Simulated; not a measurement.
**Sensitivity of the G0W0 gap of GaN (F-43m)**

A base run on GaN (F-43m), then changed inputs.

Main program and level: unnamed code; G0W0 on PBE, plane waves, PAW; PAW set soft_1.

**1. The starting structure**

Symmetry: F-43m, No. 216, cubic system. The conventional cell has a = 4.507 Å, b = 4.507 Å, c = 4.507 Å, α = 90.00°, β = 90.00°, γ = 90.00°. Nearest to Ga lie 4 N at 1.95 Å. Nearest to N lie 4 Ga at 1.95 Å. Farther neighbours and most contacts between anions are not listed.

The cell and positions are those that the Materials Project relaxed with its own functionals (PBE, PBE+U or r2SCAN), kept fixed. This is not the form that GaN usually takes at ambient conditions.

**2. The base run: 6×6×6 mesh, 51 empty bands, screening to 100 eV, PAW set soft_1 files**

G0W0 replaces the xc potential by the self-energy, built once from these orbitals. Only a window of levels is corrected, while the sums run over the empty bands that the input names. This step takes PAW set soft_1 files.

Input file input.yaml:

```yaml
crystal:
  lattice:
    - [0.0, 2.2535006075, 2.2535006075]
    - [2.2535006075, 0.0, 2.2535006075]
    - [2.2535006075, 2.2535006075, 0.0]
  atoms:
    - { symbol: Ga, position: [0.0, 0.0, 0.0] }
    - { symbol: "N", position: [0.75, 0.75, 0.75] }
kpoints:
  mp_grid: { grid: [6, 6, 6] }
hamiltonian:
  xc: pbe
  pseudopotentials: { kind: paw, paw: { folder: soft_1 } }
scf:
  occupations: { method: fixed }
gw:
  n_empty_bands: 51
  ecut_chi: 100
  qp_bands: [v2, c2]
  qp_kpoints: band_edges
  screening: { model: contour_deformation }
```

Command:

```
$ dft run input.yaml --threads 3 --pin off --max-ram 92160MiB --backend cuda --events-out ev --progress --plain --runs-dir out --devices 1 --max-vram 13GiB
```

Numbers of over 12 decimals in the logs are rounded to 6 here.

The program printed:

```text
GPUs: using 1 of 1 available (devices: 1).
Engine: dft, x86_64-unknown-linux-gnu
Pseudopotentials: kind: paw
Pseudopotential: Ga, paw, valence charge 13, recommended cutoff 420 eV (normal), soft_1/Ga.paw
Pseudopotential: N, paw, valence charge 5, recommended cutoff 420 eV (normal), soft_1/N.paw
Functional definition: PBE
  parameter kappa = 0.804
  parameter beta = 0.066725
  exchange = pbe_x(kappa = kappa, mu = beta*pi^2/3)
  correlation = pbe_c(beta = beta)
device memory: the entry about to start is reckoned to put 0.4 GiB on a device that reports 25.5 GiB free (of which the cap on the GPU budget leaves the run 13.0 GiB)
GPU FFT provider: cuFFT
GPU libraries: cuBLAS 13.8.2, cuFFT 12.4.0, cuSOLVER 12.3.4
Crystal: 2 atoms, lattice volume = 22.888 Å³
Basis set: ecut = 420 eV, 459 PW (Γ)
Bands: 13, of which v1, the nominal top of the filled ones, is band 9 counted from 1 (8 counted from 0)
Symmetry: 24 space group operations
Space group: F-43m (ITA 216), of the structure as read, at distance tolerance 2.8e-5 Å
k-points: 16 of 216 (time reversal used)
Non-local potential: Ga, projectors of the file, l = 0: 2, l = 1: 2, l = 2: 3, l = 3: 1
Non-local potential: N, projectors of the file, l = 0: 2, l = 1: 2, l = 2: 1
PAW form: soft (Blöchl's): semilocal exchange-correlation on the pseudo side does not see the compensation charge
PAW one-centre angular grid: Ga, 590 points (default); XC on 64 Gauss nodes
PAW one-centre angular grid: N, 110 points (default); XC on 64 Gauss nodes
Initial density: superposition of atomic densities (chi_scale 0.1, normalization cell, long waves kept (reshape's long-wave potential 0.00 eV rms))
Initial wavefunctions: pseudopotential atomic-orbital guess
GPU buffer pool allocated for 13824 grid points (all kernels)
GPU transforms: local potential and band sums: pruned to the plane-wave sphere, on 24×24×24
Functional: x = pbe(κ = 0.804, μ = 0.219515), c = pbe(β = 0.066725)
SCF iter   1: F=—  HF=-4168.580142 eV  |F-HF|=—  |Δ(HF+E_count)|=         —  Δρ=1.12e-1  dr2=2.52e0  ethr=3.10e-3  ⟨swp⟩=4.0  Hψ=971  notcnv=0  defer=23
preconditioner: auto → none  [insulator: Δε(μ)=2.563 eV  Ē_g=19.108 eV  n_scr=8 (ndim 8)  ℏωp=32.9 eV  f_vac=0.000  ε∞_Penn≈4.0]
SCF iter   2: F=—  HF=-4168.026373 eV  |F-HF|=—  |Δ(HF+E_count)|=   5.54e-1  Δρ=6.15e-2  dr2=5.31e-1  ethr=3.10e-3  ⟨swp⟩=2.1  Hψ=527  notcnv=0  defer=4
SCF iter   3: F=—  HF=-4167.903265 eV  |F-HF|=—  |Δ(HF+E_count)|=   1.23e-1  Δρ=2.05e-2  dr2=4.69e-2  ethr=2.95e-3  ⟨swp⟩=2.0  Hψ=377  notcnv=0  defer=30
SCF iter   4: F=—  HF=-4167.901265 eV  |F-HF|=—  |Δ(HF+E_count)|=   2.00e-3  Δρ=7.85e-3  dr2=6.34e-3  ethr=2.61e-4  ⟨swp⟩=2.0  Hψ=370  notcnv=0  defer=30
[...]
E_nonlocal   = -54.737378
  E_hartree    = 894.762485
  E_xc         = -122.346110
  E_vxc        = -130.975521  (∫ρ·V_xc dr)
  E_paw        = -2124.535386  (= ΣΔE_a)
  E_vpaw       = -435.989621  (= ΣTr[D̂ρ^β])
  E_aug_tail   = 0.000814  (compensation charges beyond the density's cutoff)
  E_ewald      = -1587.434954
  E_smearing   = -0.000000  (= −TS)
  E_closure    = -0.000000  (closes the sum)
  Σ components = -4167.898508   (vs F -4167.898508, Δ=0.00e0)
--- Band table (eV; the first three rows and the last of 16) ---
  k-point 0: bands = [... 5 lower, -3.5295, 9.6432, 9.6432, 9.6432, 11.3598, 19.9572, 19.9572, 19.9572]
  k-point 1: bands = [... 5 lower, -3.5309, 7.3592, 9.3721, 9.3721, 12.9712, 18.9074, 20.3123, 20.3123]
  k-point 2: bands = [... 5 lower, -3.0440, 4.2865, 8.8919, 8.8919, 14.1041, 18.2822, 20.2797, 20.2797]
  k-point 15: bands = [... 5 lower, -1.6207, 3.8140, 6.2140, 6.2161, 14.9389, 17.5514, 20.9493, 20.9996]
--- G₀W₀: contour deformation, 6 samples at zero and on the imaginary axis and 3 off it, 216 q-points, 51 empty bands' worth ---
  eigenvalues of the whole cell's RPA ε∞ on this k-mesh (on a slab, of 1 + 4πα/V) = 6.6368, 6.6368, 6.6368; static W/v taken at q = 0 is 0.150675
  bands read: the sum over 60 bands ends inside a degenerate multiplet in 1 slot, whose members it reads at an even weight; the widest, k=3: bands 60 to 61 (counted from 1) at 1/2 each
  gw.qp_kpoints: band_edges: 8 of 16 stored k-points solved, in 1 pass; an edge of the gap read off the rows below is read off those points alone
    valence top: of the k-points left out ik 4 came nearest to being solved in a further pass, in band 8 (counted from 1, as in the quasiparticle table): it holds the edge there only if its correction is more favourable than any solved in that band by at least 0.790 eV; those differ by 0.349 eV
    conduction bottom: of the k-points left out ik 4 came nearest to being solved in a further pass, in band 10 (counted from 1, as in the quasiparticle table): it holds the edge there only if its correction is more favourable than any solved in that band by at least 1.723 eV; those differ by 0.646 eV
    ik  band        ε_KS         Σx   Σc(E_QP)       V_xc       Z   E_QP_lin       E_QP  E_QP is
     0     8      9.6432   -23.8986     3.2380   -20.2668  0.7661     9.2466     9.2494  root
     0     9      9.6432   -23.8986     3.2380   -20.2668  0.7661     9.2466     9.2494  root
     0    10     11.3598   -11.4771    -3.5706   -15.7129  0.7994    12.0327    12.0249  root
     0    11     19.9572    -7.8736    -5.2349   -13.9060  0.7904    20.7698    20.7547  root
     1     8      9.3721   -23.6003     3.2960   -19.8786  0.7653     8.9430     8.9464  root
     1     9      9.3721   -23.6003     3.2960   -19.8786  0.7653     8.9430     8.9464  root
     1    10     12.9712   -11.7743    -3.7335   -16.2814  0.7902    13.7567    13.7447  root
     1    11     18.9074    -8.2737    -5.1923   -14.2986  0.7861    19.7583    19.7400  root
[...]
14     8      5.9304   -21.2116     3.9786   -16.4901  0.7415     5.1693     5.1874  root
    14     9      7.2735   -21.4482     3.6360   -17.1657  0.7559     6.6166     6.6269  root
    14    10     16.1655    -9.3431    -4.4844   -14.4192  0.7870    16.7651    16.7572  root
    14    11     17.1580   -10.6567    -5.1987   -16.9566  0.7711    18.2984    18.2593  root
[key lines of the parts left out:]
SCF converged after 7 iterations
Free energy (F): -4167.898508 eV
Fermi energy:    9.643192 eV
```

Elapsed: 13 s, on 1 × NVIDIA H100 80GB HBM3 (shared by 6 runs) with 3 threads of AMD EPYC 7R13 (Zen 3), shared host; peak memory 0.98 GiB.

Numbers from this step:

| Item | Value |
| --- | --- |
| bands summed | 60 |
| RPA ε∞ on this mesh (eigenvalues) | 6.637, 6.637, 6.637 |
| plane waves in the screening matrix | 59 |
| q-points in the mesh | 216 |
| G0W0 gap on the mesh | 2.776 eV |
| k of the valence top | 0, 0, 0 |
| k of the conduction bottom | 0, 0, 0 |
| starting gap on the mesh | 1.717 eV |
| Z at the valence top | 0.7661 |
| Z at the conduction bottom | 0.7994 |
| least direct G0W0 gap on the computed points | 2.776 eV |

The gap on the mesh goes from 1.72 eV to 2.78 eV, a correction of +1.06 eV. Between the two edge states, bare exchange in place of the xc potential would open the gap by 7.87 eV, and correlation takes back 6.81 eV.

**3. Variant: potentials**

Other atomic data (norm-conserving) test the pseudisation: the cutoff goes from 420 to 1240 eV, with the same valence electrons.

This step: G0W0 on PBE, plane waves, norm-conserving pseudopotentials.

Edit input.yaml of step 2 so:

```diff
@@ -12,3 +12,3 @@
   xc: pbe
-  pseudopotentials: { kind: paw, paw: { folder: soft_1 } }
+  pseudopotentials: { kind: nc }
 scf:
```

The program printed:

```text
GPUs: using 1 of 1 available (devices: 1).
[...]
GPU FFT provider: cuFFT
GPU libraries: cuBLAS 13.8.2, cuFFT 12.4.0, cuSOLVER 12.3.4
Crystal: 2 atoms, lattice volume = 22.888 Å³
Basis set: ecut = 1240 eV, 2229 PW (Γ)
Bands: 13, of which v1, the nominal top of the filled ones, is band 9 counted from 1 (8 counted from 0)
Symmetry: 24 space group operations
[...]
k-points: 16 of 216 (time reversal used)
[...]
GPU buffer pool allocated for 64000 grid points (all kernels)
[...]
SCF iter   1: F=—  HF=-2376.879958 eV  |F-HF|=—  |Δ(HF+E_count)|=         —  Δρ=9.18e-2  dr2=2.13e0  ethr=3.10e-3  ⟨swp⟩=5.6  Hψ=1070  notcnv=0  defer=30
[...]
SCF iter   7: F=-2376.329325 eV  HF=-2376.329325 eV  |F-HF|=2.35e-9  |Δ(HF+E_count)|=   7.97e-8  Δρ=9.13e-6  dr2=7.43e-9  ethr=5.56e-10  ⟨swp⟩=5.9  Hψ=920  notcnv=0
SCF 1 converged in 7 iterations: F = -2376.329325 eV  dr2 = 7.43e-9
[...]
0     8     10.5993   -23.8841     3.2351   -20.2392  0.7665    10.1865    10.1895  root
     0     9     10.5993   -23.8841     3.2351   -20.2392  0.7665    10.1865    10.1895  root
     0    10     12.3355   -11.4494    -3.5728   -15.7014  0.7998    13.0226    13.0147  root
     0    11     20.9024    -7.9505    -5.2314   -13.9712  0.7910    21.7062    21.6918  root
     1     8     10.3284   -23.5842     3.2926   -19.8514  0.7657     9.8846     9.8881  root
     1     9     10.3284   -23.5842     3.2926   -19.8514  0.7657     9.8846     9.8881  root
     1    10     13.9438   -11.7508    -3.7366   -16.2690  0.7906    14.7372    14.7253  root
     1    11     19.8609    -8.3127    -5.1884   -14.3361  0.7868    20.7138    20.6959  root
[...]
14     8      6.8865   -21.1734     3.9727   -16.4558  0.7420     6.1239     6.1417  root
    14     9      8.2308   -21.4168     3.6302   -17.1345  0.7563     7.5685     7.5788  root
    14    10     17.1270    -9.3105    -4.4858   -14.3882  0.7876    17.7267    17.7189  root
    14    11     18.1203   -10.6664    -5.1933   -16.9729  0.7716    19.2724    19.2335  root
[key lines of the parts left out:]
SCF converged after 7 iterations
Free energy (F): -2376.329325 eV
Fermi energy:    10.599341 eV
```

The job ended after 9.2 s (1 × NVIDIA H100 80GB HBM3 (shared by 6 runs) with 3 threads; peak memory 1 GiB).

The G0W0 gap on the mesh is 2.825 eV.

Against the base:

| setting | base | variant |
| --- | --- | --- |
| files | PAW set soft_1 | norm-conserving |

| quantity | variant | base |
| --- | --- | --- |
| starting gap on the mesh | 1.736 | 1.717 |
| G0W0 gap on the mesh | 2.825 | 2.776 |
| least direct G0W0 gap on the computed points | 2.825 | 2.776 |
| Z at the valence top | 0.766 | 0.766 |
| Z at the conduction bottom | 0.800 | 0.799 |

**4. Variant: potentials**

This step: G0W0 on PBE, plane waves, PAW.

Edit input.yaml of step 3 so:

```diff
@@ -12,3 +12,3 @@
   xc: pbe
-  pseudopotentials: { kind: nc }
+  pseudopotentials: { kind: paw, source: dft }
 scf:
```

The program printed:

```text
GPUs: using 1 of 1 available (devices: 1).
[...]
GPU FFT provider: cuFFT
GPU libraries: cuBLAS 13.8.2, cuFFT 12.4.0, cuSOLVER 12.3.4
Crystal: 2 atoms, lattice volume = 22.888 Å³
Basis set: ecut = 1020 eV, 1687 PW (Γ)
Bands: 17, of which v1, the nominal top of the filled ones, is band 13 counted from 1 (12 counted from 0)
Symmetry: 24 space group operations
[...]
k-points: 16 of 216 (time reversal used)
[...]
GPU buffer pool allocated for 64000 grid points (all kernels)
[...]
SCF iter   1: F=—  HF=-8799.419879 eV  |F-HF|=—  |Δ(HF+E_count)|=         —  Δρ=1.00e-1  dr2=2.20e0  ethr=3.10e-3  ⟨swp⟩=5.0  Hψ=1247  notcnv=0  defer=30
[...]
SCF iter   7: F=-8798.878951 eV  HF=-8798.878951 eV  |F-HF|=3.37e-8  |Δ(HF+E_count)|=   1.12e-6  Δρ=3.16e-5  dr2=8.40e-8  ethr=3.85e-10  ⟨swp⟩=5.9  Hψ=1424  notcnv=0
SCF 1 converged in 7 iterations: F = -8798.878951 eV  dr2 = 8.40e-8
[...]
0    12     11.0536   -23.8999     3.2468   -20.2659  0.7666    10.6639    10.6665  root
     0    13     11.0536   -23.8999     3.2468   -20.2659  0.7666    10.6639    10.6665  root
     0    14     12.7852   -11.4456    -3.5752   -15.6854  0.7999    13.4572    13.4498  root
     0    15     21.3639    -7.8577    -5.2263   -13.8806  0.7912    22.1754    22.1604  root
     1    12     10.7826   -23.6022     3.3037   -19.8792  0.7659    10.3601    10.3633  root
     1    13     10.7826   -23.6022     3.3037   -19.8792  0.7659    10.3601    10.3633  root
     1    14     14.3939   -11.7466    -3.7381   -16.2572  0.7907    15.1778    15.1663  root
     1    15     20.3190    -8.2623    -5.1860   -14.2824  0.7867    21.1701    21.1531  root
[...]
14    12      7.3411   -21.2178     3.9815   -16.4987  0.7422     6.5862     6.6034  root
    14    13      8.6844   -21.4539     3.6385   -17.1734  0.7565     8.0326     8.0425  root
    14    14     17.5760    -9.3321    -4.4786   -14.4048  0.7877    18.1778    18.1701  root
    14    15     18.5763   -10.6411    -5.1951   -16.9396  0.7718    19.7176    19.6798  root
[key lines of the parts left out:]
SCF converged after 7 iterations
Free energy (F): -8798.878951 eV
Fermi energy:    11.053618 eV
```

The job ended after 13 s (1 × NVIDIA H100 80GB HBM3 (shared by 6 runs) with 3 threads; peak memory 1 GiB; 11 s of CPU time).

The G0W0 gap on the mesh is 2.783 eV.

Against the base:

| setting | base | variant |
| --- | --- | --- |
| files | PAW set soft_1 | hard PAW |

| quantity | variant | base |
| --- | --- | --- |
| starting gap on the mesh | 1.732 | 1.717 |
| G0W0 gap on the mesh | 2.783 | 2.776 |
| least direct G0W0 gap on the computed points | 2.783 | 2.776 |
| Z at the valence top | 0.767 | 0.766 |
| Z at the conduction bottom | 0.800 | 0.799 |

**5. Variant: frequency model**

A plasmon pole stands in for the full frequency dependence of the screening; this run shows what that costs in accuracy.

This step: G0W0 on PBE, plane waves, PAW; PAW set soft_1.

input.yaml, the sections that differ from step 4:

```yaml
hamiltonian:
  xc: pbe
  pseudopotentials: { kind: paw, paw: { folder: soft_1 } }
gw:
  n_empty_bands: 51
  ecut_chi: 100
  qp_bands: [v2, c2]
  qp_kpoints: band_edges
  screening: { model: godby_needs }
# crystal, kpoints, scf: as in step 4
```

The program printed:

```text
GPUs: using 1 of 1 available (devices: 1).
[...]
GPU FFT provider: cuFFT
GPU libraries: cuBLAS 13.8.2, cuFFT 12.4.0, cuSOLVER 12.3.4
Crystal: 2 atoms, lattice volume = 22.888 Å³
Basis set: ecut = 420 eV, 459 PW (Γ)
Bands: 13, of which v1, the nominal top of the filled ones, is band 9 counted from 1 (8 counted from 0)
Symmetry: 24 space group operations
[...]
k-points: 16 of 216 (time reversal used)
[...]
GPU buffer pool allocated for 13824 grid points (all kernels)
[...]
SCF iter   1: F=—  HF=-4168.580142 eV  |F-HF|=—  |Δ(HF+E_count)|=         —  Δρ=1.12e-1  dr2=2.52e0  ethr=3.10e-3  ⟨swp⟩=4.0  Hψ=971  notcnv=0  defer=23
[...]
SCF iter   7: F=-4167.898508 eV  HF=-4167.898508 eV  |F-HF|=3.90e-8  |Δ(HF+E_count)|=   1.10e-6  Δρ=2.73e-5  dr2=7.23e-8  ethr=5.56e-10  ⟨swp⟩=3.8  Hψ=912  notcnv=0
SCF 1 converged in 7 iterations: F = -4167.898508 eV  dr2 = 7.23e-8
[...]
0     8      9.6432   -23.8986     3.2551   -20.2668  0.7930     9.2658     9.2665  root
     0     9      9.6432   -23.8986     3.2551   -20.2668  0.7930     9.2658     9.2665  root
     0    10     11.3598   -11.4771    -3.5511   -15.7129  0.8224    12.0462    12.0445  root
     0    11     19.9572    -7.8736    -5.1641   -13.9060  0.8177    20.8205    20.8255  root
     1     8      9.3721   -23.6003     3.3086   -19.8786  0.7931     8.9581     8.9590  root
     1     9      9.3721   -23.6003     3.3086   -19.8786  0.7931     8.9581     8.9590  root
     1    10     12.9712   -11.7743    -3.6964   -16.2814  0.8153    13.7845    13.7820  root
     1    11     18.9074    -8.2737    -5.1194   -14.2986  0.8254    19.8178    19.8129  root
[...]
14     8      5.9304   -21.2116     3.8823   -16.4901  0.7892     5.0858     5.0912  root
    14     9      7.2735   -21.4482     3.5960   -17.1657  0.7923     6.5840     6.5869  root
    14    10     16.1655    -9.3431    -4.4539   -14.4192  0.8198    16.7897    16.7877  root
    14    11     17.1580   -10.6567    -5.0842   -16.9566  0.8102    18.3818    18.3737  root
[key lines of the parts left out:]
SCF converged after 7 iterations
Free energy (F): -4167.898508 eV
Fermi energy:    9.643192 eV
```

It took 16 s on 1 × NVIDIA H100 80GB HBM3 (shared by 6 runs) with 3 threads; peak memory 0.97 GiB; 9.8 s of CPU time.

The G0W0 gap on the mesh is 2.778 eV.

Against the base:

| setting | base | variant |
| --- | --- | --- |
| frequency model | contour deformation | plasmon pole |

| quantity | variant | base |
| --- | --- | --- |
| starting gap on the mesh | 1.717 | 1.717 |
| G0W0 gap on the mesh | 2.778 | 2.776 |
| least direct G0W0 gap on the computed points | 2.778 | 2.776 |
| Z at the valence top | 0.793 | 0.766 |
| Z at the conduction bottom | 0.822 | 0.799 |

**6. What came out**

| Item | Value |
| --- | --- |
| base | 2.78 eV, 13 s |
| potentials | 2.83 eV, 9.2 s |
| potentials | 2.78 eV, 13 s |
| frequency model | 2.78 eV, 16 s |

**Reading.** Potentials: the gap moves by +0.05 eV (the plane-wave cutoff goes from 420 to 1240 eV). Potentials: the gap moves by +0.01 eV (the plane-wave cutoff goes from 420 to 1020 eV). Frequency model: the gap moves by +0.002 eV. All runs here use a coarse mesh and modest cutoffs; they test settings and are not final values. The many-body steps are scalar-relativistic: spin-orbit coupling is not in them.

[Paths, hosts, dates, memory and timing lines, banners, echoed tables and standing remarks are left out of the program output.]

[Logs are printed without paths, hosts, clocks, repeated set-up lines and the standing remarks that a program may print on its own settings, such as how far it seeks lower states.]

[Runs of the session that timed out or met a known fault of the program may be left out.]

[Cells called generated may have been cut or substituted from an entry of the Crystallography Open Database or the Materials Project.]

[Hosts, paths, dates, database ids (printed as entryN), source tags and the programs' standing remarks are cut or masked in the printed files.]
